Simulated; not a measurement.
Related calculations, starting from LiPS3 (C2/m).

```
Li P S
1.0
     5.55780   -3.50350    0.00000
     5.55780    3.50350    0.00000
    -3.79579    0.00000    5.30744
Li P S
2 2 6
Cartesian
  5.5578 -1.8156 0.0000
  5.5578 1.8156 0.0000
  -0.4875 0.0000 3.0678
  7.8073 0.0000 2.2397
  3.6599 1.9337 2.6537
  3.6599 -1.9337 2.6537
  0.9812 0.0000 1.6915
  6.3386 0.0000 3.6159
  0.0167 0.0000 4.9933
  7.3031 0.0000 0.3141
```

Geometry: measured cell, ions relaxed with PBE. The runs that relaxed it are not among those shown.

Gaps on one mesh (2×2×2 mesh, 862 empty bands, screening to 150 eV, PAW set soft_1 files) as the start is changed. Program: an electronic-structure code.

```
                                  run  exact-exchange fraction  start gap (eV)  G0W0 gap (eV)
                                  PBE                        0           1.723          3.150
 PBE with 5 % screened exact exchange                     0.05           1.928          3.269
PBE with 35 % screened exact exchange                     0.35           3.245          3.902
PBE with 60 % screened exact exchange                      0.6           4.431          4.355
PBE with 75 % screened exact exchange                     0.75           5.172          4.603
```

Question: Fit the last column against the exact-exchange fraction by a straight line and predict the withheld run, PBE with 15 % screened exact exchange (exact-exchange fraction = 0.15). How good is the prediction?

Least squares: the means are x = 0.35 and y = 3.856 eV; Σ(x − x̄)(y − ȳ) = 0.8466 and Σ(x − x̄)² = 0.435, so the slope is 1.946.

G0W0: 3.174 +1.9463 x eV, with an r.m.s. residual of 0.028 eV. It predicts 3.466 eV; the run gave 3.493 eV, a miss of +0.027 eV, 2 % of the range of the series. The prediction is good.

The start's gap rises by 4.59 eV per unit and the G0W0 gap by 1.95 eV, 42 % of it: G0W0 removes part of the dependence on its start, not all.

Limits: not at the basis limit; coarse k mesh.

Measured cost of this study's runs, whether or not they are used above (G0W0, LiPS3, 10 atoms, k-mesh 2×2×2, cutoff 420 eV, 862 empty bands, screening cutoff 150 eV, contour deformation), all on 1 × NVIDIA H100 80GB HBM3 (shared by up to 6 runs) with 2 threads of AMD EPYC 7R13 (Zen 3), shared host:

| level | runs | wall time |
| --- | --- | --- |
| PBE | 1 | 25 s |
| PBE-type hybrid | 5 | 68 to 94 s each |

[Paths, hosts, dates, memory and timing lines, banners, echoed tables and standing remarks are left out of the program output.]

[Logs are printed without paths, hosts, clocks, repeated set-up lines and the standing remarks that a program may print on its own settings, such as how far it seeks lower states.]

[Runs of the session that timed out or met a known fault of the program may be left out.]

[Cells called generated may have been cut or substituted from an entry of the Crystallography Open Database or the Materials Project.]

[Hosts, paths, dates, database ids (printed as entryN), source tags and the programs' standing remarks are cut or masked in the printed files.]
